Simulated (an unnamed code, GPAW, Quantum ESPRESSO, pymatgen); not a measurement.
# V3Ge: is the PBEsol cell converged?

A determination of V3Ge (Zeitschrift fuer Naturforschung, Teil A. Physikalische Chemie, Kosmophysik (2,1947-32,1977) 24 1134 1969; from the Crystallography Open Database) has the symmetry Pm-3n by its coordinates and, in the standard setting, a = 4.7800 Å; the temperature isn't stated. The entry comes from a compilation or from a paper whose title names another subject. Of 3 other database entries left by a screen for date, conditions and known doubts (one for each paper, copies merged, outliers from papers on other subjects dropped), 3 agree within 0.3 % on the edges; their volumes differ by -0.8 to +0.3 %. The edges are given to two decimals, so volume errors under about 0.3 % aren't resolved. The runs start from another database entry of the same phase, one of these (a = 4.7750 Å). The calculations give a static lattice, without the thermal and zero-point expansion that the measured cell holds, so a cell somewhat smaller than measured can be the better one. Before PBEsol is judged against this, how far do numerical settings and the program move its result?

Program: the unnamed code. Level of theory: plane-wave DFT, scalar-relativistic, without spin-orbit coupling; levels PBEsol, program as each step says. Results are calculated unless marked as measured.

Most raw output is cut from this account.

## Step 1: Starting point

Symmetry: Pm-3n, No. 223, cubic system. Conventional cell: a = 4.775 Å, b = 4.775 Å, c = 4.775 Å, α = 90.00°, β = 90.00°, γ = 90.00°. Nearest to V lie 2 V at 2.39 Å and 4 Ge at 2.67 Å. Nearest to Ge lie 12 V at 2.67 Å. Farther neighbours are not listed.

## Step 2: PBEsol, the base run

The work starts with PBEsol at the base settings of this series. The cutoff is 420 eV.

Input file input.yaml:

```yaml
crystal:
  lattice:
    - [4.775, 0.0, 0.0]
    - [0.0, 4.775, 0.0]
    - [0.0, 0.0, 4.775]
  atoms:
    - { symbol: V, position: [0.25, 0.0, 0.5], spin: 2.0 }
    - { symbol: V, position: [0.5, 0.75, 0.0], spin: 2.0 }
    - { symbol: V, position: [0.75, 0.0, 0.5], spin: 2.0 }
    - { symbol: V, position: [0.5, 0.25, 0.0], spin: 2.0 }
    - { symbol: V, position: [0.0, 0.5, 0.75], spin: 2.0 }
    - { symbol: V, position: [0.0, 0.5, 0.25], spin: 2.0 }
    - { symbol: Ge, position: [0.0, 0.0, 0.0] }
    - { symbol: Ge, position: [0.5, 0.5, 0.5] }
magnetization:
  spin_polarized: true
kpoints:
  mp_grid: { grid: [7, 7, 7] }
scf:
  occupations: { method: fermi_dirac, width: 0.05 }
hamiltonian:
  xc: pbesol
  pseudopotentials: { kind: paw, paw: { folder: soft_1 }, xc_functional: pbe }
relax:
  f_tol: 0.01
  max_steps: 60
  cell: { stress_tol: 0.02 }
output:
  forces: true
  stress: true
  write_density: true
  write_potential: true
  elf: true
  volumetric_format: npy
```

Started as:

```bash
$ dft run input.yaml --threads 8 --pin off --max-ram 16384MiB --backend cpu --events-out ev --progress --plain --runs-dir out
```

Run time: 23 s. Hardware: 8 threads of Arm Neoverse V1, shared host; peak memory 0.83 GiB; 2.9 min of CPU time.

The PAW files were generated with PBE; the program regenerates their frozen core and local potential for this functional.

The steps of the relaxation:

```csv
step,energy less that of the first step (eV),largest force component (eV/Å),pressure (GPa),volume (Å³)
1,0.0000,0.0000,-8.07,108.87
2,-0.1244,0.0000,1.57,103.38
3,-0.1274,0.0000,-0.11,104.24
4,-0.1275,0.0000,0.00,104.18
5*,-0.1230,0.0000,-0.01,104.18
```

Relaxation steps marked * repeat the geometry before them on a plane-wave basis chosen anew for their cell, so energy and pressure can jump there.

The run keeps the 48 symmetry operations that it works with, so distortions that break them were not tested.

```csv
"conventional cell, symmetrised",before,after,change
a (Å),4.775,4.705,-1.5 %
b (Å),4.775,4.705,-1.5 %
c (Å),4.775,4.705,-1.5 %
volume (Å³/atom),13.61,13.02,-4.3 %
```

Final coordinates:

```cif
data_structure
_symmetry_space_group_name_H-M 'P 1'
_symmetry_Int_Tables_number 1
_cell_length_a 4.7054
_cell_length_b 4.7054
_cell_length_c 4.7054
_cell_angle_alpha 90.000
_cell_angle_beta 90.000
_cell_angle_gamma 90.000
_cell_volume 104.18
loop_
_atom_site_label
_atom_site_type_symbol
_atom_site_fract_x
_atom_site_fract_y
_atom_site_fract_z
_atom_site_occupancy
V1 V 0.25000 0.00000 0.50000 1
V2 V 0.50000 0.75000 0.00000 1
V3 V 0.75000 0.00000 0.50000 1
V4 V 0.50000 0.25000 0.00000 1
V5 V 0.00000 0.50000 0.75000 1
V6 V 0.00000 0.50000 0.25000 1
Ge7 Ge 0.00000 0.00000 0.00000 1
Ge8 Ge 0.50000 0.50000 0.50000 1
```

Conventional cell: a = 4.7054 Å (-1.56 %); volume 13.023 Å³ an atom; the starting moments died out.

PBEsol: volume error -4.6 %.

## Step 3: PBEsol, k-mesh 4×4×4

This run takes the base input with another k-mesh, to see whether the cell has converged in Brillouin-zone sampling.

Changes to input.yaml since step 2:

```diff
@@ -17,3 +17,3 @@
 kpoints:
-  mp_grid: { grid: [7, 7, 7] }
+  mp_grid: { grid: [4, 4, 4] }
 scf:
@@ -30,5 +30 @@
   stress: true
-  write_density: true
-  write_potential: true
-  elf: true
-  volumetric_format: npy
```

The job ended after 12 s (8 threads; peak memory 0.73 GiB).

Conventional cell: a = 4.7037 Å (-1.60 %); volume 13.009 Å³ an atom; the starting moments died out.

PBEsol, k-mesh 4×4×4: volume error -4.7 %, against -4.6 % for PBEsol; the edges move by 0.04 % at most.

## Step 4: PBEsol, cutoff 600 eV

This run takes the base input with another plane-wave cutoff. Stress converges more slowly with the basis than energy does, so cells feel a low cutoff first.

Changes to input.yaml since step 3:

```diff
@@ -17,3 +17,3 @@
 kpoints:
-  mp_grid: { grid: [4, 4, 4] }
+  mp_grid: { grid: [7, 7, 7] }
 scf:
@@ -30 +30,3 @@
   stress: true
+basis:
+  ecutwfc: 600
```

Wall time 35 s (8 threads); peak memory 1.1 GiB.

Conventional cell: a = 4.7049 Å (-1.57 %); volume 13.018 Å³ an atom; the starting moments died out.

PBEsol, cutoff 600 eV: volume error -4.6 %, against -4.6 % for PBEsol; the edges move by 0.01 % at most.

## Step 5: PBEsol, k-mesh 9×9×9

Changes to input.yaml since step 4:

```diff
@@ -17,3 +17,3 @@
 kpoints:
-  mp_grid: { grid: [7, 7, 7] }
+  mp_grid: { grid: [9, 9, 9] }
 scf:
@@ -30,3 +30 @@
   stress: true
-basis:
-  ecutwfc: 600
```

Wall time 36 s (8 threads); peak memory 0.94 GiB; 4.6 min of CPU time.

Conventional cell: a = 4.7050 Å (-1.57 %); volume 13.020 Å³ an atom; the starting moments died out.

PBEsol, k-mesh 9×9×9: volume error -4.6 %, against -4.6 % for PBEsol; the edges move by 0.01 % at most.

## Step 6: PBEsol, smearing 0.01 eV

This run takes the base input with another smearing width, since occupation smearing acts like an electronic temperature.

Changes to input.yaml since step 5:

```diff
@@ -17,5 +17,5 @@
 kpoints:
-  mp_grid: { grid: [9, 9, 9] }
+  mp_grid: { grid: [7, 7, 7] }
 scf:
-  occupations: { method: fermi_dirac, width: 0.05 }
+  occupations: { method: fermi_dirac, width: 0.01 }
 hamiltonian:
```

Run time: 28 s. Hardware: 8 threads; peak memory 0.83 GiB; 3.4 min of CPU time.

Conventional cell: a = 4.7054 Å (-1.56 %); volume 13.023 Å³ an atom; total moment 0.72 μB a primitive cell.

PBEsol, smearing 0.01 eV: volume error -4.6 %, against -4.6 % for PBEsol; the edges move by 0.00 % at most. The moment changes too, from 0.00 to 0.72 μB, and moment and volume are coupled.

## Step 7: PBEsol (QE, GBRV)

PBEsol is run once more in Quantum ESPRESSO, as an independent check.

Input file pw.in:

```
&control
  calculation = 'vc-relax'
  pseudo_dir = './'
  outdir = './tmp'
  disk_io = 'none'
  tstress = .true.
  tprnfor = .true.
  forc_conv_thr = 3.89e-04
  etot_conv_thr = 1.0e-4
  nstep = 60
/
&system
  ibrav = 0
  nat = 8
  ntyp = 2
  ecutwfc = 40
  ecutrho = 240
  occupations = 'smearing'
  smearing = 'fd'
  degauss = 0.00367
  nspin = 2
  starting_magnetization(1) = 0.40
/
&electrons
  conv_thr = 4.0e-08
  mixing_beta = 0.4
  electron_maxstep = 120
/
&ions
/
&cell
  press_conv_thr = 0.15
/
ATOMIC_SPECIES
  V 50.941 v_pbesol_v1.4.uspp.F.UPF
  Ge 72.630 ge_pbesol_v1.4.uspp.F.UPF
CELL_PARAMETERS angstrom
  4.77500000 0.00000000 0.00000000
  0.00000000 4.77500000 0.00000000
  0.00000000 0.00000000 4.77500000
ATOMIC_POSITIONS crystal
  V 0.25000000 0.00000000 0.50000000
  V 0.50000000 0.75000000 0.00000000
  V 0.75000000 0.00000000 0.50000000
  V 0.50000000 0.25000000 0.00000000
  V 0.00000000 0.50000000 0.75000000
  V 0.00000000 0.50000000 0.25000000
  Ge 0.00000000 0.00000000 0.00000000
  Ge 0.50000000 0.50000000 0.50000000
K_POINTS automatic
  7 7 7 0 0 0
```

Started as:

```bash
$ OMP_NUM_THREADS=1 mpirun -n 8 pw.x -nk 8 -in pw.in > pw.x.log
```

Conventional cell: a = 4.7037 Å (-1.60 %); volume 13.009 Å³ an atom; the starting moments died out.

PBEsol (QE, GBRV): volume error -4.7 %, against -4.6 % for PBEsol; the edges move by 0.04 % at most.

## Step 8: Side by side

| run | Δa (%) | ΔV (%) | wall time |
| --- | --- | --- | --- |
| PBEsol | -1.56 | -4.6 | 23 s |
| PBEsol, k-mesh 4×4×4 | -1.60 | -4.7 | 12 s |
| PBEsol, cutoff 600 eV | -1.57 | -4.6 | 35 s |
| PBEsol, k-mesh 9×9×9 | -1.57 | -4.6 | 36 s |
| PBEsol, smearing 0.01 eV | -1.56 | -4.6 | 28 s |
| PBEsol (QE, GBRV) | -1.60 | -4.7 | – |

The unnamed code times are on 8 threads of Arm Neoverse V1, shared host.

## Step 9: What came out

| Property | Result |
| --- | --- |
| measured volume | 13.652 Å³ an atom |
| PBEsol, base settings | 13.023 Å³ an atom (-4.6 %) |
| range over the runs of the table | -4.7 to -4.6 % |

Among the runs of the table, settings and programs move the PBEsol volume by 0.1 points at most (PBEsol (QE, GBRV)) and single edges by 0.04 %, against a volume error of -4.6 % in the base run. A denser mesh and a higher cutoff move no edge by more than 0.02 %. Across programs and their potentials the volume differs by -0.1 points (PBEsol (QE, GBRV)); their own cutoffs and meshes weren't tested, so this compares set-ups and not programs. Thermal and zero-point motion add to the measured volume, from a few tenths of a percent in stiff or open networks to a few percent in soft salts, soft metals and crystals of the lightest elements. A static lattice lacks it, so the fair target lies below the measured volume, by an amount that wasn't calculated. The other entries differ from the reference by up to 0.8 % in volume. The series held 19 more runs that this account leaves out, of which 6 used unsound settings on purpose. Their results may lie outside the ranges given here.

[Logs are printed without paths, hosts, clocks, repeated set-up lines and the standing remarks that a program may print on its own settings, such as how far it seeks lower states.]

[Hosts, paths, dates, database ids (printed as entryN), source tags and the programs' standing remarks are cut or masked in the printed files.]

[Quantum ESPRESSO's closing line is left out.]

[This study's Quantum ESPRESSO runs used version 7.5.]
